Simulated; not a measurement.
# Bands by layer and vacuum level of the (100) face of bcc Li (8-atom slab), part 2 of 2

How far below the vacuum do the levels of the (100) face of bcc Li (8-atom slab) lie, and where along the normal do they sit?

DFT, PBEsol, plane-wave PAW, default files, scalar-relativistic.

So far, work function, upper face (eV): step 3 (relaxing the atoms) 3.02.

### 4. Layer-resolved bands, DOS and potential (continued)

A(k,E), top over k along the path and E. Zero: Fermi level.

Ten even steps from '_' (0.00 eV⁻¹) to '@' (1.49 eV⁻¹), each cell a mean:
```
##**%%##====--++==--::::::::::==##--..........--##@@**..::##
==----==**==**--__..::------::::::##@@@@@@@@@@##--____..++==
--==++++--**----::______________....________________..++::--
++==--==**----....------------------..____________::++==**++
**++++++::--..----..__......__..--==**::______::++++**++==**
==++==--::..--....--====--====--....==%%##**********==##**==
__..--::::::..::--..__________..----..++**####**++####--..__
____..----::::..__::----------::....--::**####%%##--..______
______..--::::::--..__________..--::::--====--::..__________
________..--::--..::----------::..--::--..__________________
__________..--------::......::--------..____________________
______________::----::------::----::________________________
________________..::======--==::..__________________________
______________________......________________________________
____________________________________________________________
____________________________________________________________
____________________________________________________________
____________________________________________________________
____________________________________________________________
____________________________________________________________
____________________________________________________________
____________________________________________________________
```
Columns: k along the path (Å⁻¹) from 0 to 3.06; rows upwards: E (eV) from -7.7 to 2.97.

A(k,E), middle over k along the path and E. Zero: Fermi level.

Values in eV⁻¹, 12 rows by 16 columns, each cell a mean:
```
1.46 1.14 0.81 0.71 0.69 0.27 0.26 0.28 0.54 0.16 0.14 0.12 0.15 0.22 0.22 1.24
0.80 0.78 0.74 0.86 0.29 0.19 0.09 0.14 0.42 0.47 0.05 0.04 0.04 0.13 0.80 0.81
0.87 1.16 0.86 0.29 0.27 0.24 0.24 0.24 0.27 0.81 0.57 0.26 0.59 1.08 0.93 0.76
0.96 0.70 0.48 0.33 0.27 0.23 0.25 0.23 0.25 0.37 1.29 1.33 1.15 1.32 1.47 1.05
0.04 0.42 0.60 0.45 0.39 0.28 0.26 0.26 0.36 0.46 0.74 1.62 1.48 0.78 0.09 0.04
0.01 0.02 0.44 0.68 0.43 0.49 0.44 0.48 0.44 0.58 0.64 0.10 0.06 0.03 0.02 0.01
0.01 0.01 0.02 0.32 0.77 0.63 0.56 0.57 0.77 0.55 0.05 0.02 0.02 0.01 0.01 0.01
0.01 0.01 0.01 0.02 0.05 0.36 0.58 0.50 0.12 0.02 0.01 0.01 0.01 0.01 0.01 0.01
0.00 0.00 0.00 0.01 0.01 0.02 0.02 0.02 0.01 0.01 0.01 0.01 0.00 0.00 0.00 0.00
0.00 0.00 0.00 0.00 0.01 0.01 0.01 0.01 0.01 0.00 0.00 0.00 0.00 0.00 0.00 0.00
0.00 0.00 0.00 0.00 0.00 0.00 0.00 0.00 0.00 0.00 0.00 0.00 0.00 0.00 0.00 0.00
0.00 0.00 0.00 0.00 0.00 0.00 0.00 0.00 0.00 0.00 0.00 0.00 0.00 0.00 0.00 0.00
```
Columns: k along the path (Å⁻¹) from 0 to 3.06; rows upwards: E (eV) from -7.7 to 2.97.

Peaks of A(k,E) at the labelled points: for each region the eleven nearest the zero at most, each over 6 % of that point's highest, and the highest may be left out; weight and spread sum the levels within three half widths or 0.3 eV, so near peaks share levels. Peaks of the spectral function, the first 40 of 55 rows:

```
point  weight on  E (eV)  A (1/eV)  weight near the peak  rms spread of levels (eV)
    M      total    0.26     8.272                     2                          0
    M      total     0.7     8.324                     2                          0
    M      total    1.52     8.066                     2                          0
    M      total    2.52     8.521                     2                          0
    M        top    0.26     1.161                 0.268                          0
    M        top     0.7     2.513                 0.615                          0
    M        top    1.52     2.584                 0.645                          0
    M        top    2.52     2.254                 0.537                          0
    M        top    3.02     3.236                 1.026                      0.065
    M     middle    0.26     4.737                 1.172                          0
    M     middle     0.7      1.82                 0.409                          0
    M     middle    1.52      2.78                 0.687                          0
    M     middle    2.52     3.212                 0.745                          0
    Γ      total   -3.44      4.21                     1                          0
    Γ      total    -3.1     4.232                     1                          0
    Γ      total   -2.48     4.131                     1                          0
    Γ      total    -1.7     4.034                     1                          0
    Γ      total   -0.76     4.042                     1                          0
    Γ      total     0.2     4.061                     1                          0
    Γ      total    1.14      4.05                     1                          0
    Γ      total    2.36     4.172                     1                          0
    Γ      total    2.76     4.169                     1                          0
    Γ        top   -3.44     0.593                 0.131                          0
    Γ        top    -3.1     1.276                 0.311                          0
    Γ        top   -2.48     1.328                 0.324                          0
    Γ        top    -1.7     1.109                 0.274                          0
    Γ        top   -0.76     1.265                 0.313                          0
    Γ        top     0.2     1.479                 0.366                          0
    Γ        top    1.14      1.32                 0.326                          0
    Γ        top    2.36     1.259                 0.308                          0
    Γ        top    2.76     0.584                 0.132                          0
    Γ     middle   -3.44     2.428                 0.598                          0
    Γ     middle    -3.1     0.945                 0.201                          0
    Γ     middle   -2.48     1.384                 0.336                          0
    Γ     middle    -1.7     1.468                 0.366                          0
    Γ     middle   -0.76     0.921                 0.226                          0
    Γ     middle     0.2     0.972                 0.239                          0
    Γ     middle    1.14     0.957                 0.237                          0
    Γ     middle    2.36     0.804                 0.198                          0
    Γ     middle    2.76     0.294                 0.065                          0
```

* holds the states left over by the projection beside any projected weight of its own. Table of DOS by E, zero at the Fermi level; read off at these points; values in states/eV/cell:

| E (eV) | total | Li 2s | Li 2p* |
| --- | --- | --- | --- |
| -5.28 | 0 | 0 | 0 |
| -4.97 | 0 | 0 | 0 |
| -4.67 | 0 | 0 | 0 |
| -4.38 | 0 | 0 | 0 |
| -4.08 | 0 | 0 | 0 |
| -3.77 | 7.4e-4 | 7.4e-4 | 0 |
| -3.48 | 0.249 | 0.249 | 3.6e-4 |
| -3.17 | 0.769 | 0.766 | 0.00234 |
| -2.88 | 1.15 | 1.14 | 0.00626 |
| -2.58 | 1.74 | 1.72 | 0.0159 |
| -2.27 | 2.12 | 2.08 | 0.0340 |
| -1.98 | 2.05 | 2.00 | 0.0472 |
| -1.68 | 2.64 | 2.54 | 0.0962 |
| -1.57 | 3.08 | 2.96 | 0.121 |
| -1.38 | 2.24 | 2.13 | 0.114 |
| -1.07 | 2.50 | 2.32 | 0.184 |
| -0.78 | 3.95 | 3.53 | 0.412 |
| -0.47 | 2.88 | 2.43 | 0.450 |
| -0.17 | 3.76 | 2.84 | 0.921 |
| 0.03 | 4.62 | 3.24 | 1.37 |
| 0.12 | 4.47 | 2.94 | 1.53 |
| 0.42 | 5.49 | 2.51 | 2.98 |
| 0.53 | 5.73 | 2.55 | 3.18 |
| 0.72 | 3.95 | 1.44 | 2.51 |
| 1.02 | 2.76 | 0.838 | 1.93 |
| 1.32 | 4.90 | 1.44 | 3.46 |
| 1.62 | 2.21 | 0.308 | 1.90 |
| 1.93 | 1.05 | 0.135 | 0.912 |
| 2.23 | 2.37 | 1.12 | 1.25 |
| 2.42 | 6.74 | 2.56 | 4.18 |
| 2.52 | 6.57 | 2.21 | 4.36 |
| 2.83 | 4.63 | 1.02 | 3.62 |
| 3.12 | 2.29 | 0.809 | 1.48 |
| 3.42 | 3.48 | 0.755 | 2.72 |

This run's widths, added to any smearing of the DOS itself: Gaussian 0.3 eV, Lorentzian 0.1 eV plus 0.03 an eV of depth. The intensity by binding energy, zero at the Fermi level; values in % of the maximum within 13 eV:

| binding energy (eV) | 21.2 eV | 150 eV | 1486.7 eV | 2150 eV | 5414.7 eV |
| --- | --- | --- | --- | --- | --- |
| -1.0 | 1.40 | 1.38 | 1.39 | 1.39 | 1.39 |
| -0.5 | 3.52 | 3.48 | 3.48 | 3.48 | 3.47 |
| 0.0 | 53.2 | 52.3 | 51.5 | 51.5 | 51.5 |
| 0.5 | 91.4 | 91.8 | 90.0 | 89.9 | 89.7 |
| 1.0 | 89.4 | 88.3 | 90.7 | 90.8 | 90.9 |
| 1.5 | 81.3 | 81.2 | 82.7 | 82.7 | 82.8 |
| 2.0 | 64.9 | 63.1 | 67.4 | 67.6 | 67.8 |
| 2.5 | 51.8 | 49.6 | 54.6 | 54.8 | 55.1 |
| 3.0 | 33.8 | 31.4 | 36.3 | 36.5 | 36.8 |
| 3.5 | 10.2 | 9.18 | 11.2 | 11.3 | 11.4 |
| 4.0 | 1.91 | 1.79 | 2.04 | 2.05 | 2.07 |
| 4.5 | 0.945 | 0.898 | 0.995 | 0.999 | 1.00 |
| 5.0 | 0.604 | 0.578 | 0.632 | 0.635 | 0.638 |

Maxima picked by a test of local sharpness, so broad peaks and shoulders can be missing; peaks within 0.45 eV of a curve's cut are left out. Valence peaks, by row:

```csv
photon energy (eV),binding energy (eV),height (% of the maximum within 13 eV),main shell,its share (%)
21.2,1.5,81.55,Li 2s,99.35
21.2,0.75,100,Li 2s,98.36
150,1.5,81.46,Li 2s,99.91
150,0.75,100,Li 2s,99.79
1487,1.5,82.88,Li 2s,99.99
1487,0.75,100,Li 2s,99.99
2150,1.5,82.93,Li 2s,100
2150,0.8,100,Li 2s,99.99
5415,1.5,82.98,Li 2s,100
5415,0.8,100,Li 2s,100
```

The planar mean, electrostatic potential oscillates, so the rows of the table below give means over windows of 1.69 Å about each position, cut where the curve ends. Its maxima inside the range that stand out by 2 % of the span (Å: eV): 7.6: 0.709, 9.3: 0.472, 11.0: 0.543, 12.6: 0.795, 14.3: 0.543, 16.0: 0.472, 17.7: 0.709. Its minima: 6.7: -2.39, 8.4: -2.01, 10.1: -2.08, 11.8: -2.03, 13.5: -2.03, 15.2: -2.08, 16.9: -2.01, 18.5: -2.39.

From the Fermi level. The planar mean, electrostatic potential by z; means over each step:

z (Å), planar mean, electrostatic potential (eV) and a bar from the least value:
```
     0.84       2.98 ##############################
     2.54       2.97 ##############################
     4.23       2.82 #############################
     5.92       0.43 ##########
     7.61      -0.61 ##
     9.30      -0.83 
    10.99      -0.76 #
    12.68      -0.49 ###
    14.37      -0.76 #
    16.05      -0.83 
    17.75      -0.62 ##
    19.44       0.62 ###########
    21.12       2.84 #############################
    22.82       2.97 ##############################
    24.51       2.98 ##############################
```

Sums over each group's atoms; left-over states aren't shared out by site. Site centres, by row:

| group | element | shell | occupied states | centre of occupied part (eV) | centre up to the window's top (eV) |
| --- | --- | --- | --- | --- | --- |
| layer 1 | Li | 2s | 0.8723 | -1.139 | 0.1509 |
| layer 2 | Li | 2s | 0.9245 | -1.529 | -0.4874 |
| layer 3 | Li | 2s | 0.9245 | -1.484 | -0.47 |
| middle | Li | 2s | 1.837 | -1.456 | -0.5284 |
| other layers | Li | 2s | 2.721 | -1.388 | -0.2485 |

Window up to 3.4 eV. Shell moments, by row:

```csv
element,shell,occupied states an atom,centre of occupied part (eV),rms width of occupied part (eV),centre up to the window's top (eV),rms width up to the window's top (eV)
Li,2s,0.91,-1.405,0.9038,-0.3134,1.689
Li,2p*,0.0916,-0.5901,0.5646,1.614,1.187
```

Broadened DOS, unweighted empty DOS against E, zero at the Fermi level; read off at these points:

| E (eV) | broadened DOS, unweighted empty DOS (states/eV/cell) |
| --- | --- |
| -0.93 | 5.4e-5 |
| -0.82 | 3.7e-4 |
| -0.72 | 0.00210 |
| -0.62 | 0.00973 |
| -0.53 | 0.0372 |
| -0.42 | 0.118 |
| -0.33 | 0.311 |
| -0.23 | 0.689 |
| -0.12 | 1.29 |
| -0.03 | 2.08 |
| 0.07 | 2.94 |
| 0.17 | 3.72 |
| 0.28 | 4.31 |
| 0.38 | 4.68 |
| 0.47 | 4.80 |
| 0.57 | 4.69 |
| 0.68 | 4.41 |
| 0.78 | 4.08 |
| 0.88 | 3.80 |
| 1.07 | 3.69 |
| 1.18 | 3.77 |
| 1.27 | 3.78 |
| 1.38 | 3.60 |
| 1.48 | 3.22 |
| 1.57 | 2.72 |
| 1.68 | 2.21 |
| 1.77 | 1.82 |
| 1.88 | 1.61 |
| 1.98 | 1.69 |
| 2.08 | 2.09 |
| 2.17 | 2.78 |
| 2.27 | 3.65 |
| 2.38 | 4.45 |
| 2.48 | 4.98 |
| 2.58 | 5.14 |
| 2.67 | 4.97 |
| 2.77 | 4.61 |
| 2.88 | 4.14 |

Recipe: projected DOS times atomic cross section and asymmetry factor (linear light, 0° from the polarisation), occupied states only, Fermi edge at 300 K, a Lorentzian width of 0.1 eV growing by 0.03 eV per eV of binding energy, and a resolution of 0.3 eV. Each atom is damped by exp[−depth/(λ cos θ)], θ = 60° from the normal, λ from the universal curve. Curves are cut 10 eV under the photon energy, above any shell that the free atom's threshold puts out of reach, or at the lower edge of the window: 5.3 eV at 21.2 eV, 5.3 eV at 150 eV, 5.3 eV at 1486.7 eV, 5.3 eV at 2150 eV and 5.3 eV at 5414.7 eV. A star in tables and legends marks shells that hold the states left over by the projection (9.2 % of the filled ones), a stand-in for orbitals that the files don't project on. Matrix elements of the solid and inelastic losses aren't modelled, nor non-dipole terms, which matter above 3 keV.

Share of each shell in the spectrum's area (%), by photon energy:

| shell | 21.2 eV | 150 eV | 1486.7 eV | 2150 eV | 5414.7 eV |
| --- | --- | --- | --- | --- | --- |
| Li 2s | 98.6 | 99.8 | 100.0 | 100.0 | 100.0 |

Regions along c: top from 16.0 to 22.6 Å, middle from 10.1 to 15.2 Å.

States with weight above 0.08 nearest the zero at M of the zone, within the window kept, -3.4 to 3.0 eV (levels that the program groups as degenerate share a row):

```csv
E (eV),"weight, total","weight, top","weight, middle"
0.26,2.00,0.27,1.17
0.70,2.00,0.61,0.41
1.53,2.00,0.65,0.69
2.52,2.00,0.54,0.74
3.00,2.00,0.56,0.63
```

States with weight above 0.08 nearest the zero at Γ of the zone, within the window kept, -3.4 to 3.0 eV (levels that the program groups as degenerate share a row):

```csv
E (eV),"weight, total","weight, top","weight, middle"
-3.44,1.00,0.13,0.60
-3.09,1.00,0.31,0.20
-2.48,1.00,0.32,0.34
-1.69,1.00,0.27,0.37
-0.75,1.00,0.31,0.23
0.20,1.00,0.37,0.24
1.14,1.00,0.33,0.24
2.36,1.00,0.31,0.20
2.76,1.00,0.13,0.07
```

States with weight above 0.08 nearest the zero at X of the zone, within the window kept, -3.4 to 3.0 eV (levels that the program groups as degenerate share a row):

```
E (eV)  weight, total  weight, top  weight, middle
 -1.11           2.00         0.27            1.18
 -0.80           2.00         0.59            0.44
 -0.25           2.00         0.57            0.80
  0.25           2.00         0.59            0.63
  2.32           2.00         0.89            0.10
```

The largest force component on a free atom is 0.009 eV/Å, so the atoms are at rest for these settings too. The work function differs by 0.04 eV from that of the relaxation's coarser mesh, a measure of the mesh error. At the Fermi level the DOS is 4.53 states/eV a cell.

### 5. Outcome

```
work function          : 2.98 eV
states held at the top : 2.32 eV at X (45 % on each face)
```

What this shows: The Fermi level of the (100) face of bcc Li (8-atom slab) lies 2.98 eV below the vacuum. 1 level of weight over 0.3 between −3.0 and 3.0 eV at the labelled points keeps to the outer layers (over 36 % in the top region, under 6 % in the middle), as surface states do (in so thin a slab a quantum-well level with a node in the middle can look the same); it lies at 2.32 eV (X), an empty state that only inverse or two-photon photoemission would see. Small or evenly spaced maxima in the DOS and spectra can be ripples of the k-mesh or the slab's few quantum-well levels. The slab's own atoms span 11.9 Å, so bulk bands appear as a few quantum-well levels, and states of the two faces can mix.

Run times and hardware (PBEsol, Li, cutoff 420 eV), all on 4 threads of Arm Neoverse V1, shared host:

| run | atoms | k-mesh | dense mesh | wall time |
| --- | --- | --- | --- | --- |
| SCF, fields at the nuclei and DOS | 1 | 16×16×16 | 22×22×22 | 1.5 s |
| relaxation of atoms | 8 | 8×8×1 | – | 4.1 s |
| SCF, states at listed k-points, fields at the nuclei and DOS | 8 | 10×10×1 | – | 5.9 s |

[Logs are printed without paths, hosts, clocks, repeated set-up lines and the standing remarks that a program may print on its own settings, such as how far it seeks lower states.]

[Hosts, paths, dates, database ids (printed as entryN), source tags and the programs' standing remarks are cut or masked in the printed files.]

[Maps of the electrostatic potential energy from the program leave out the sawtooth potential of an applied field or a dipole correction, so their vacuum need not be flat; work functions include it.]
